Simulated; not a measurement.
# Charge state 0 of V_O-C_P in YPO4 (I4_1/amd)

Aim: the structure, spin and electronic states of V_O-C_P in YPO4 (I4_1/amd) with charge 0. The model is a cell of 48 host atoms with 1 site emptied and C put on another atom's site.

Method: plane-wave PAW DFT, PBEsol; relaxation and single points of a defect supercell.

## 1. The starting structure

The cell holds 47 atoms: 8 Y, 7 P, 1 C and 31 O. Cell: a = 9.138 Å, b = 9.138 Å, c = 9.746 Å, α = 57.8°, β = 57.8°, γ = 64.5°. It derives from YPO4 (space group I4_1/amd). Nearest the centre at fractional (0.792, 0.379, 0.208): C12 at 0.77 Å, O27 at 1.88 Å, O36 at 1.98 Å, O43 at 1.98 Å, Y7 at 2.59 Å, Y3 at 3.02 Å, O20 at 3.05 Å, O30 at 3.05 Å.

Coordinates:

```xyz
47
Lattice="0.0000 6.8917 6.0014 6.8917 0.0000 6.0014 6.8917 6.8917 0.0000" Properties=species:S:1:pos:R:3 pbc="T T T"
Y     0.0000    0.0000    0.0000
Y     3.4458    3.4458    3.0007
Y     6.8917    6.8917    6.0014
Y    10.3375   10.3375    9.0021
Y    10.3375    6.8917    4.5010
Y     6.8917    3.4458    7.5017
Y     3.4458    6.8917    4.5010
Y     6.8917   10.3375    7.5017
P     6.8917    3.4458    4.5010
P    10.3375    6.8917    7.5017
P     6.8917   10.3375    4.5010
C     3.4458    6.8917    7.5017
P     3.4458    3.4458    0.0000
P     6.8917    6.8917    3.0007
P     3.4458    3.4458    6.0014
P     6.8917    6.8917    9.0021
O     6.8917    5.6828    2.0330
O    10.3375    9.1286    5.0337
O     6.8917    5.6828    8.0343
O     3.4458    9.1286    5.0337
O    11.5464    6.8917    6.5340
O     1.2089    3.4458    3.5333
O     8.1006   10.3375    9.5347
O     5.6828    3.4458    3.5333
O     9.1286    6.8917    6.5340
O    12.5744   10.3375    9.5347
O     2.2369    6.8917    6.5340
O    10.3375    4.6547    5.0337
O     6.8917    8.1006    2.0330
O     3.4458    4.6547    5.0337
O     6.8917    8.1006    8.0343
O     9.1286    3.4458    6.9691
O     5.6828    6.8917    3.9684
O     9.1286   10.3375    6.9691
O     5.6828    6.8917    9.9698
O     3.4458    1.2089    2.4680
O     6.8917    4.6547    5.4687
O    10.3375    8.1006    8.4694
O     6.8917   11.5464    5.4687
O     6.8917    2.2369    5.4687
O     3.4458    5.6828    2.4680
O     6.8917    9.1286    5.4687
O    10.3375   12.5744    8.4694
O     8.1006    6.8917    3.9684
O     4.6547    3.4458    6.9691
O     8.1006    6.8917    9.9698
O     4.6547   10.3375    6.9691
```

Known beforehand: the electronic dielectric constant, (3.21, 3.21, 3.63), and the static one, (8.66, 8.66, 9.87), computed on the host (DFPT, PBEsol).

The cell's shortest repeat is 9.1 Å.

The run is spin-polarised, with the moment locked to 1 μB.

## 2. Geometry, PBEsol

Random displacements of about 0.05 Å break the site symmetry at the start, so that the relaxation can reach a distorted minimum if there is one. Forces are taken at the zone centre alone. The electron count is odd, so at least one spin is unpaired; this run locks the moment at 1 μB.

Input file q0_M1.relax/input.yaml:

```yaml
crystal:
  lattice:
    - [0.0, 6.89167327, 6.00136869]
    - [6.89167327, 0.0, 6.00136869]
    - [6.89167327, 6.89167327, 0.0]
  atoms:
    - { symbol: "Y", position: [0.0, 0.0, 0.0] }
    - { symbol: "Y", position: [0.25, 0.25, 0.25] }
    - { symbol: "Y", position: [0.5, 0.5, 0.5] }
    - { symbol: "Y", position: [0.75, 0.75, 0.75] }
    - { symbol: "Y", position: [0.125, 0.625, 0.875] }
    - { symbol: "Y", position: [0.375, 0.875, 0.125] }
    - { symbol: "Y", position: [0.625, 0.125, 0.375] }
    - { symbol: "Y", position: [0.875, 0.375, 0.625] }
    - { symbol: P, position: [0.125, 0.625, 0.375] }
    - { symbol: P, position: [0.375, 0.875, 0.625] }
    - { symbol: P, position: [0.625, 0.125, 0.875] }
    - { symbol: P, position: [0.875, 0.375, 0.125] }
    - { symbol: P, position: [0.0, 0.0, 0.5] }
    - { symbol: P, position: [0.25, 0.25, 0.75] }
    - { symbol: P, position: [0.5, 0.5, 0.0] }
    - { symbol: P, position: [0.75, 0.75, 0.25] }
    - { symbol: O, position: [0.0816684, 0.25708385, 0.74291615] }
    - { symbol: O, position: [0.3316684, 0.50708385, 0.99291615] }
    - { symbol: O, position: [0.5816684, 0.75708385, 0.24291615] }
    - { symbol: O, position: [0.8316684, 0.00708385, 0.49291615] }
    - { symbol: O, position: [0.2066684, 0.88208385, 0.7933316] }
    - { symbol: O, position: [0.4566684, 0.13208385, 0.0433316] }
    - { symbol: O, position: [0.7066684, 0.38208385, 0.2933316] }
    - { symbol: O, position: [0.9566684, 0.63208385, 0.5433316] }
    - { symbol: O, position: [0.13208385, 0.4566684, 0.36791615] }
    - { symbol: O, position: [0.38208385, 0.7066684, 0.61791615] }
    - { symbol: O, position: [0.63208385, 0.9566684, 0.86791615] }
    - { symbol: O, position: [0.88208385, 0.2066684, 0.11791615] }
    - { symbol: O, position: [0.00708385, 0.8316684, 0.6683316] }
    - { symbol: O, position: [0.25708385, 0.0816684, 0.9183316] }
    - { symbol: O, position: [0.50708385, 0.3316684, 0.1683316] }
    - { symbol: O, position: [0.75708385, 0.5816684, 0.4183316] }
    - { symbol: O, position: [0.1683316, 0.99291615, 0.3316684] }
    - { symbol: O, position: [0.4183316, 0.24291615, 0.5816684] }
    - { symbol: O, position: [0.6683316, 0.49291615, 0.8316684] }
    - { symbol: O, position: [0.9183316, 0.74291615, 0.0816684] }
    - { symbol: O, position: [0.0433316, 0.36791615, 0.13208385] }
    - { symbol: O, position: [0.2933316, 0.61791615, 0.38208385] }
    - { symbol: O, position: [0.5433316, 0.86791615, 0.63208385] }
    - { symbol: O, position: [0.7933316, 0.11791615, 0.88208385] }
    - { symbol: O, position: [0.11791615, 0.7933316, 0.2066684] }
    - { symbol: O, position: [0.36791615, 0.0433316, 0.4566684] }
    - { symbol: O, position: [0.61791615, 0.2933316, 0.7066684] }
    - { symbol: O, position: [0.86791615, 0.5433316, 0.9566684] }
    - { symbol: O, position: [0.24291615, 0.4183316, 0.75708385] }
    - { symbol: O, position: [0.49291615, 0.6683316, 0.00708385] }
    - { symbol: O, position: [0.74291615, 0.9183316, 0.25708385] }
    - { symbol: O, position: [0.99291615, 0.1683316, 0.50708385] }
  supercell: [1, 1, 1]
  defects: [{ vacancy: 22 }, { substitution: { at: 11, symbol: C } }]
basis:
  ecutwfc: 420
  xc_grid: 2
hamiltonian:
  xc: pbesol
kpoints:
  mp_grid: { grid: [1, 1, 1] }
magnetization:
  spin_polarized: true
  initial_magnetization: 1
  spin_locking: { lock_magnetization: hard }
scf:
  occupations: { method: fixed }
  max_iter: 60
output:
  forces: true
  charged_corrections:
    epsilon: [3.21, 3.21, 3.63]
    static_epsilon: [8.66, 8.66, 9.87]
    defect_position: [0.791602, 0.378926, 0.208398]
relax:
  f_tol: 0.02
  max_steps: 80
  random_displacement: { amplitude: 0.05, seed: 9405 }
checkpoint:
  write: "../q0_M1.relax.run"
  compress: false
  write_wavefunctions: true
  write_every: 100000
```

Started as:

```sh
dft run input.yaml --threads 2 --pin off --max-ram 3768MiB --backend cpu --events-out ev --progress --plain --runs-dir out
```

Numbers of over 12 decimals in the logs are rounded to 6 here.

The log of the run:

```text
[... repeated set-up lines and file paths are left out, and long positions are rounded to six places ...]
Engine: dft, aarch64-unknown-linux-gnu
Pseudopotentials: kind: paw
Pseudopotential: Y, paw, valence charge 11, recommended cutoff 420 eV (normal), Y.paw
Pseudopotential: P, paw, valence charge 5, recommended cutoff 420 eV (normal), P.paw
Pseudopotential: C, paw, valence charge 4, recommended cutoff 420 eV (normal), C.paw
Pseudopotential: O, paw, valence charge 6, recommended cutoff 420 eV (normal), O.paw
Functional definition: PBEsol
  exchange = pbesol_x
  correlation = pbesol_c
Crystal: 47 atoms, lattice volume = 570.072 Å³
Basis set: ecut = 420 eV, 11153 PW (Γ), exchange–correlation on 128×128×144 points (8 copies of the dense FFT grid, shifted against one another)
Bands: 204, of which v1, the nominal top of the filled ones, is band 157 counted from 1 (156 counted from 0)
Symmetry: 1 space group operations
k-points: 1
Non-local potential: Y, projectors of the file, l = 0: 3, l = 1: 2, l = 2: 2, l = 3: 1
Non-local potential: P, projectors of the file, l = 0: 2, l = 1: 2, l = 2: 2
Non-local potential: C, projectors of the file, l = 0: 2, l = 1: 2, l = 2: 1
Non-local potential: O, projectors of the file, l = 0: 2, l = 1: 2, l = 2: 1
PAW form: soft (Blöchl's): semilocal exchange-correlation on the pseudo side does not see the compensation charge
PAW frozen core: Y, regenerated for the run's functional, and the local potential with it (the file was generated under x = pbe(κ = 0.804, μ = 0.219515), c = pbe(β = 0.066725))
PAW frozen core: P, regenerated for the run's functional, and the local potential with it (the file was generated under x = pbe(κ = 0.804, μ = 0.219515), c = pbe(β = 0.066725))
PAW frozen core: C, regenerated for the run's functional, and the local potential with it (the file was generated under x = pbe(κ = 0.804, μ = 0.219515), c = pbe(β = 0.066725))
PAW frozen core: O, regenerated for the run's functional, and the local potential with it (the file was generated under x = pbe(κ = 0.804, μ = 0.219515), c = pbe(β = 0.066725))
PAW one-centre angular grid: Y, 590 points (default); XC on 64 Gauss nodes
PAW one-centre angular grid: P, 110 points (default); XC on 64 Gauss nodes
PAW one-centre angular grid: C, 110 points (default); XC on 64 Gauss nodes
PAW one-centre angular grid: O, 110 points (default); XC on 64 Gauss nodes
Initial density: superposition of atomic densities (chi_scale 0.1, normalization cell, long waves kept (reshape's long-wave potential 0.09 eV rms))
Starting moments: Σ|m| = 1 μB on 47 of 47 sites
Initial wavefunctions: pseudopotential atomic-orbital guess
Functional: x = pbesol(κ = 0.804, μ = 0.123457), c = pbesol(β = 0.046)
SCF iter   1: F=—  HF=-53250.183303 eV  |F-HF|=—  |Δ(HF+E_count)|=         —  Δρ=4.40e-2 (↑4.17e-2 ↓4.40e-2)  dr2=6.27e1  dr2_m=1.20e-1  M=1.000 μB ∫|m|=1.040 μB  β_m=0.30  ethr=3.10e-3  ⟨swp⟩=6.0  Hψ=1240  notcnv=0  defer=86
preconditioner: auto → Resta (q_TF=auto, 2.469 Å⁻¹)  ε∞=3.8  [insulator: Δε(μ)=1.805 eV  Ē_g=15.972 eV  n_scr=152 (ndim 8)  ℏωp=26.8 eV  f_vac=0.000  ε∞_Penn≈3.8]
spin=Collinear: Resta preconditioning applied to the charge; magnetization (m = ρ↑ − ρ↓) channel mixes plain (no charge-response kernel on spin).
SCF iter   2: F=—  HF=-53238.187396 eV  |F-HF|=—  |Δ(HF+E_count)|=    1.20e1  Δρ=2.74e-2 (↑2.62e-2 ↓2.74e-2)  dr2=2.29e1  dr2_m=1.23e-1  M=1.000 μB ∫|m|=1.033 μB  β_m=0.50  ethr=3.10e-3  ⟨swp⟩=3.0  Hψ=649  notcnv=0  defer=88
SCF iter   3: F=—  HF=-53231.941251 eV  |F-HF|=—  |Δ(HF+E_count)|=    6.25e0  Δρ=8.18e-3 (↑8.17e-3 ↓8.18e-3)  dr2=1.40e0  dr2_m=1.59e-2  M=1.000 μB ∫|m|=1.095 μB  β_m=0.60  ethr=3.10e-3  ⟨swp⟩=3.5  Hψ=749  notcnv=0  defer=89
SCF iter   4: F=—  HF=-53231.734917 eV  |F-HF|=—  |Δ(HF+E_count)|=   2.06e-1  Δρ=2.65e-3 (↑2.64e-3 ↓2.65e-3)  dr2=1.70e-1  dr2_m=8.63e-4  M=1.000 μB ∫|m|=1.061 μB  β_m=0.75  ethr=4.48e-4  ⟨swp⟩=3.5  Hψ=515  notcnv=0  defer=91
SCF iter   5: F=—  HF=-53231.769791 eV  |F-HF|=—  |Δ(HF+E_count)|=   3.49e-2  Δρ=2.43e-3 (↑2.04e-3 ↓2.43e-3)  dr2=1.03e-1  dr2_m=6.51e-4  M=1.000 μB ∫|m|=1.060 μB  β_m=0.61  ethr=5.42e-5  ⟨swp⟩=3.5  Hψ=557  notcnv=0  defer=91
SCF iter   6: F=—  HF=-53231.755511 eV  |F-HF|=—  |Δ(HF+E_count)|=   1.43e-2  Δρ=5.53e-4 (↑5.12e-4 ↓5.53e-4)  dr2=5.06e-3  dr2_m=4.76e-5  M=1.000 μB ∫|m|=1.060 μB  β_m=0.78  ethr=3.29e-5  ⟨swp⟩=3.5  Hψ=647  notcnv=0  defer=90
SCF iter   7: F=—  HF=-53231.761072 eV  |F-HF|=—  |Δ(HF+E_count)|=   5.56e-3  Δρ=3.97e-4 (↑3.35e-4 ↓3.97e-4)  dr2=2.71e-3  dr2_m=2.40e-5  M=1.000 μB ∫|m|=1.060 μB  β_m=0.65  ethr=1.62e-6  ⟨swp⟩=3.0  Hψ=552  notcnv=0  defer=91
SCF iter   8: F=—  HF=-53231.760930 eV  |F-HF|=—  |Δ(HF+E_count)|=   1.42e-4  Δρ=9.51e-5 (↑8.12e-5 ↓9.51e-5)  dr2=1.52e-4  dr2_m=2.62e-6  M=1.000 μB ∫|m|=1.060 μB  β_m=0.68  ethr=8.66e-7  ⟨swp⟩=2.0  Hψ=570  notcnv=0  defer=91
SCF iter   9: F=—  HF=-53231.760973 eV  |F-HF|=—  |Δ(HF+E_count)|=   4.36e-5  Δρ=4.19e-5 (↑3.44e-5 ↓4.19e-5)  dr2=2.75e-5  dr2_m=4.05e-7  M=1.000 μB ∫|m|=1.060 μB  β_m=0.68  ethr=4.85e-8  ⟨swp⟩=3.0  Hψ=536  notcnv=0  defer=91
SCF iter  10: F=-53231.760988 eV  HF=-53231.760988 eV  |F-HF|=9.37e-9  |Δ(HF+E_count)|=   1.43e-5  Δρ=1.69e-5 (↑1.62e-5 ↓1.69e-5)  dr2=5.83e-6  dr2_m=3.48e-8  M=1.000 μB ∫|m|=1.060 μB  ethr=3.19e-9  ⟨swp⟩=5.0  Hψ=1220  notcnv=0
SCF 1 converged in 10 iterations: F = -53231.760988 eV  dr2 = 5.83e-6
  greatest PAW one-centre occupation: 0.993 electrons in one spin orbital (limit 2), on the Y atom at site 3 (counted from 0), in its partial waves of l = 0
relax step   1: F+E_penalty+E_count = -53231.76098774 eV  Δ(F+E_penalty+E_count) = +0.000e0 eV  max|allowed force component| = 5.020e0 eV/Å  Δτ_max = 0.0000 Å  (10 SCF iters, dr2 threshold 1.00e-5 eV, accepted)
[... the SCF cycles and remarks between the steps are left out from here to the last step ...]
relax step   2: F+E_penalty+E_count = -53234.23398159 eV  Δ(F+E_penalty+E_count) = -2.473e0 eV  max|allowed force component| = 3.177e0 eV/Å  Δτ_max = 0.1991 Å  (7 SCF iters, dr2 threshold 1.00e-4 eV, accepted)
relax step   3: F+E_penalty+E_count = -53235.34221833 eV  Δ(F+E_penalty+E_count) = -1.108e0 eV  max|allowed force component| = 2.040e0 eV/Å  Δτ_max = 0.1919 Å  (7 SCF iters, dr2 threshold 1.00e-4 eV, accepted)
relax step   4: F+E_penalty+E_count = -53235.43602115 eV  Δ(F+E_penalty+E_count) = -9.380e-2 eV  max|allowed force component| = 1.112e0 eV/Å  Δτ_max = 0.2000 Å  (7 SCF iters, dr2 threshold 1.00e-4 eV, accepted)
relax step   5: F+E_penalty+E_count = -53235.61161262 eV  Δ(F+E_penalty+E_count) = -1.756e-1 eV  max|allowed force component| = 4.858e-1 eV/Å  Δτ_max = 0.1816 Å  (6 SCF iters, dr2 threshold 1.00e-4 eV, accepted)
relax step   6: F+E_penalty+E_count = -53235.63787398 eV  Δ(F+E_penalty+E_count) = -2.626e-2 eV  max|allowed force component| = 2.893e-1 eV/Å  Δτ_max = 0.0448 Å  (7 SCF iters, dr2 threshold 4.51e-5 eV, accepted)
relax step   7: F+E_penalty+E_count = -53235.66944533 eV  Δ(F+E_penalty+E_count) = -3.157e-2 eV  max|allowed force component| = 3.773e-1 eV/Å  Δτ_max = 0.0829 Å  (7 SCF iters, dr2 threshold 1.60e-5 eV, accepted)
relax step   8: F+E_penalty+E_count = -53235.67423232 eV  Δ(F+E_penalty+E_count) = -4.787e-3 eV  max|allowed force component| = 3.012e-1 eV/Å  Δτ_max = 0.0578 Å  (7 SCF iters, dr2 threshold 5.05e-5 eV, accepted)
relax step   9: F+E_penalty+E_count = -53235.67801265 eV  Δ(F+E_penalty+E_count) = -3.780e-3 eV  max|allowed force component| = 2.263e-1 eV/Å  Δτ_max = 0.0547 Å  (6 SCF iters, dr2 threshold 5.78e-5 eV, accepted)
relax step  10: F+E_penalty+E_count = -53235.68241028 eV  Δ(F+E_penalty+E_count) = -4.398e-3 eV  max|allowed force component| = 1.242e-1 eV/Å  Δτ_max = 0.0253 Å  (5 SCF iters, dr2 threshold 2.89e-5 eV, accepted)
relax step  11: F+E_penalty+E_count = -53235.68391667 eV  Δ(F+E_penalty+E_count) = -1.506e-3 eV  max|allowed force component| = 7.028e-2 eV/Å  Δτ_max = 0.0081 Å  (6 SCF iters, dr2 threshold 4.64e-6 eV, accepted)
relax step  12: F+E_penalty+E_count = -53235.68428741 eV  Δ(F+E_penalty+E_count) = -3.707e-4 eV  max|allowed force component| = 8.994e-3 eV/Å  Δτ_max = 0.0060 Å  (5 SCF iters, dr2 threshold 1.49e-6 eV, accepted)
iter 1 solved again at ethr=5.51e-11 eV; its pass at ethr=3.10e-3 eV (dr2=1.73e-7 eV) is discarded
SCF iter   1: F=—  HF=-53235.684287 eV  |F-HF|=—  |Δ(HF+E_count)|=         —  Δρ=3.01e-6 (↑3.01e-6 ↓2.88e-6)  dr2=1.73e-7  dr2_m=1.13e-9  M=1.000 μB ∫|m|=1.038 μB  β_m=0.30  ethr=5.51e-11  ⟨swp⟩=1.0  Hψ=944  notcnv=0  defer=87
iter 2 did not close the SCF: its close was put off for a magnetic moment that had not settled (scf_convergence_deferred on its scf_iter line)
SCF iter   2: F=-53235.684287 eV  HF=-53235.684287 eV  |F-HF|=2.62e-8  |Δ(HF+E_count)|=   1.44e-8  Δρ=2.12e-6 (↑2.12e-6 ↓2.05e-6)  dr2=9.61e-8  dr2_m=5.28e-10  M=1.000 μB ∫|m|=1.038 μB  β_m=0.65  ethr=3.19e-11  ⟨swp⟩=2.0  Hψ=978  notcnv=0
SCF iter   3: F=-53235.684287 eV  HF=-53235.684287 eV  |F-HF|=3.19e-9  |Δ(HF+E_count)|=   3.95e-8  Δρ=8.05e-7 (↑8.04e-7 ↓8.05e-7)  dr2=1.44e-8  dr2_m=1.48e-11  M=1.000 μB ∫|m|=1.038 μB  ethr=3.07e-11  ⟨swp⟩=2.0  Hψ=1245  notcnv=0
SCF 13 converged in 3 iterations: F = -53235.684287 eV  dr2 = 1.44e-8
relax step  13: F+E_penalty+E_count = -53235.68428744 eV  Δ(F+E_penalty+E_count) = -3.134e-8 eV  max|allowed force component| = 9.044e-3 eV/Å  Δτ_max = 0.0000 Å  (3 SCF iters, accepted)
NSCF: frozen V_eff on 1 k-points
the band table was solved once a step of the walk had ended and its energy, with any forces and stress, was formed, with the checks that follow a solve (2029 applications of the Hamiltonian). They found nothing against the state; [...]
SCF converged after 3 iterations
Magnetization: 1.0000 μB (157.0000 up, 156.0000 down)
Absolute magnetization: 1.0396 μB (∫|ρ↑−ρ↓|, with the PAW one-centre terms)
Spin contamination: 0.0010 ħ² per cell (⟨S²⟩ above its minimum at these occupations)
Per-site moments (μB) at R_I (Å): [(0.00271956, 0.947328), (0.00121311, 0.945748), (0.071161, 0.949649), [... 44 left out ...]
Free energy (F): -53235.684287 eV
Harris-Foulkes:  -53235.684287 eV  (|F-HF|=3.19e-9)
Internal energy: -53235.684287 eV  (E = F + TS)
E sigma→0 (E₀):  -53235.684287 eV
Fermi energy:    10.476014 (↑ 10.476014, ↓ 6.419722) eV
--- Per-component energies (eV) ---
  E_band       = -1289.352639
  E_kinetic    = 8569.241696
  E_local      = -17206.787060  (includes V_loc(G=0)·N_el)
  E_nonlocal   = 2147.350105
  E_hartree    = 5915.653425
  E_xc         = -4139.803088
  E_vxc        = -5010.570461  (∫ρ·V_xc dr)
  E_paw        = -30897.330593  (= ΣΔE_a)
  E_vpaw       = -1619.972541  (= ΣTr[D̂ρ^β])
  E_aug_tail   = 0.077901  (compensation charges beyond the density's cutoff)
  E_ewald      = -17626.714553
  E_core_change = 2.627880  (= ΣΔE_core)
  E_smearing   = -0.000000  (= −TS)
  E_closure    = 0.000000  (closes the sum)
  Σ components = -53235.684287   (vs F -53235.684287, Δ=0.00e0)
--- Forces (eV/Å), atoms counted from 1 ---
  atom   1  Y     -0.00265306    -0.00016830     0.00201736
  atom   2  Y      0.00139328    -0.00032891     0.00099231
  atom   3  Y      0.00158786     0.00027892    -0.00164497
  [... 3 atoms left out ...]
  atom   7  Y     -0.00765764     0.00038607    -0.00420446
  [... 4 atoms left out ...]
  atom  12  C     -0.00765149     0.00227223    -0.00293519
  [... 6 atoms left out ...]
  atom  19  O      0.00058976     0.00106099    -0.00530441
  atom  20  O      0.00156179    -0.00200382     0.00143236
  [... 6 atoms left out ...]
  atom  27  O      0.00613830    -0.00071548     0.00694097
  [... 2 atoms left out ...]
  atom  30  O      0.00293959     0.00341625     0.00008947
  atom  31  O      0.00021403    -0.00116519    -0.00624237
  [... 4 atoms left out ...]
  atom  36  O     -0.00162688     0.00046952    -0.00308571
  [... 6 atoms left out ...]
  atom  43  O     -0.00174105    -0.00092011    -0.00260504
  [... 4 atoms left out ...]
  max |Σ_I F_I| component: 4.87e-5 eV/Å
--- Band table (eV) ---
  k-point 0 ↑: bands = ["-33.3993", "-33.3979", "-33.3869", "-33.2807", [... 196 left out ...] "15.8820", "15.9255", "15.9880", "16.0368"]
  k-point 0 ↓: bands = ["-33.3979", "-33.3965", "-33.3837", "-33.2802", [... 196 left out ...] "15.9341", "15.9451", "16.0161", "16.0502"]
--- Relaxed structure (13 steps of the walk, 13 accepted, 0 SCFs on fresh bases) ---
  F+E_penalty+E_count = -53235.68428744 eV   max|allowed force component| = 9.044e-3 eV/Å
  atoms:
    - { symbol: Y, position: [-0.001844, 0.003332, 0.002225] }
    - { symbol: Y, position: [0.248537, 0.248490, 0.249654] }
    - { symbol: Y, position: [0.495032, 0.501609, 0.505346] }
    [... 3 atoms left out ...]
    - { symbol: Y, position: [0.626541, 0.135787, 0.373739] }
    [... 4 atoms left out ...]
    - { symbol: C, position: [0.924155, 0.368897, 0.076133] }
    [... 6 atoms left out ...]
    - { symbol: O, position: [0.582101, 0.755529, 0.243467] }
    - { symbol: O, position: [0.831758, 0.006671, 0.493183] }
    [... 6 atoms left out ...]
    - { symbol: O, position: [0.880724, 0.226839, 0.119599] }
    [... 2 atoms left out ...]
    - { symbol: O, position: [0.507168, 0.331297, 0.168459] }
    - { symbol: O, position: [0.756926, 0.580704, 0.418256] }
    [... 4 atoms left out ...]
    - { symbol: O, position: [0.040490, 0.361425, 0.119823] }
    [... 6 atoms left out ...]
    - { symbol: O, position: [0.880469, 0.521430, 0.959791] }
    [... 4 atoms left out ...]
```

Run time: 2.1 min. Hardware: 2 threads of Arm Neoverse V2, shared host; peak memory 1.1 GiB.

Step by step:

```tsv
step	energy less that of the first step (eV)	largest force component (eV/Å)
1	0.0000	5.0202
2	-2.4730	3.1767
3	-3.5812	2.0396
4	-3.6750	1.1117
5	-3.8506	0.4858
6	-3.8769	0.2893
7	-3.9085	0.3773
8	-3.9132	0.3012
9	-3.9170	0.2263
10	-3.9214	0.1242
11	-3.9229	0.0703
12	-3.9233	0.0090
13	-3.9233	0.0090
```

The atoms that moved most (Å, from the sites as typed, ahead of the random displacement, the mean shift of all atoms taken out):

```tsv
atom	dx	dy	dz	length
C12	-0.379	0.000	0.251	0.455
O27	0.150	0.000	0.106	0.184
O36	-0.130	-0.106	-0.063	0.179
O43	-0.130	0.106	-0.063	0.179
Y7	0.065	0.000	0.067	0.093
Y3	0.048	0.000	-0.027	0.055
P10	0.045	0.000	0.026	0.052
O25	0.047	0.000	0.018	0.051
```

The largest force component ends at 0.0090 eV/Å, within the tolerance of 0.02 eV/Å. The energy fell by 3.92 eV, counted from the randomly displaced start.

Neighbours of the ideal centre at the end:

```tsv
atom	distance (Å)
C12	1.226
O27	1.703
O43	1.917
O36	1.919
Y7	2.508
O30	3.055
O20	3.058
Y3	3.074
```

(Part 1 of 2 ends here.)

[Logs are printed without paths, hosts, clocks, repeated set-up lines and the standing remarks that a program may print on its own settings, such as how far it seeks lower states.]

[Hosts, paths, dates, database ids (printed as entryN), source tags and the programs' standing remarks are cut or masked in the printed files.]

[A defect's name tells the site on which it was built; relaxed atoms can leave that site.]

[For some hosts the program warned that the k-mesh of the response run may be too coarse for force constants and the static dielectric constant; such warnings are not shown here.]
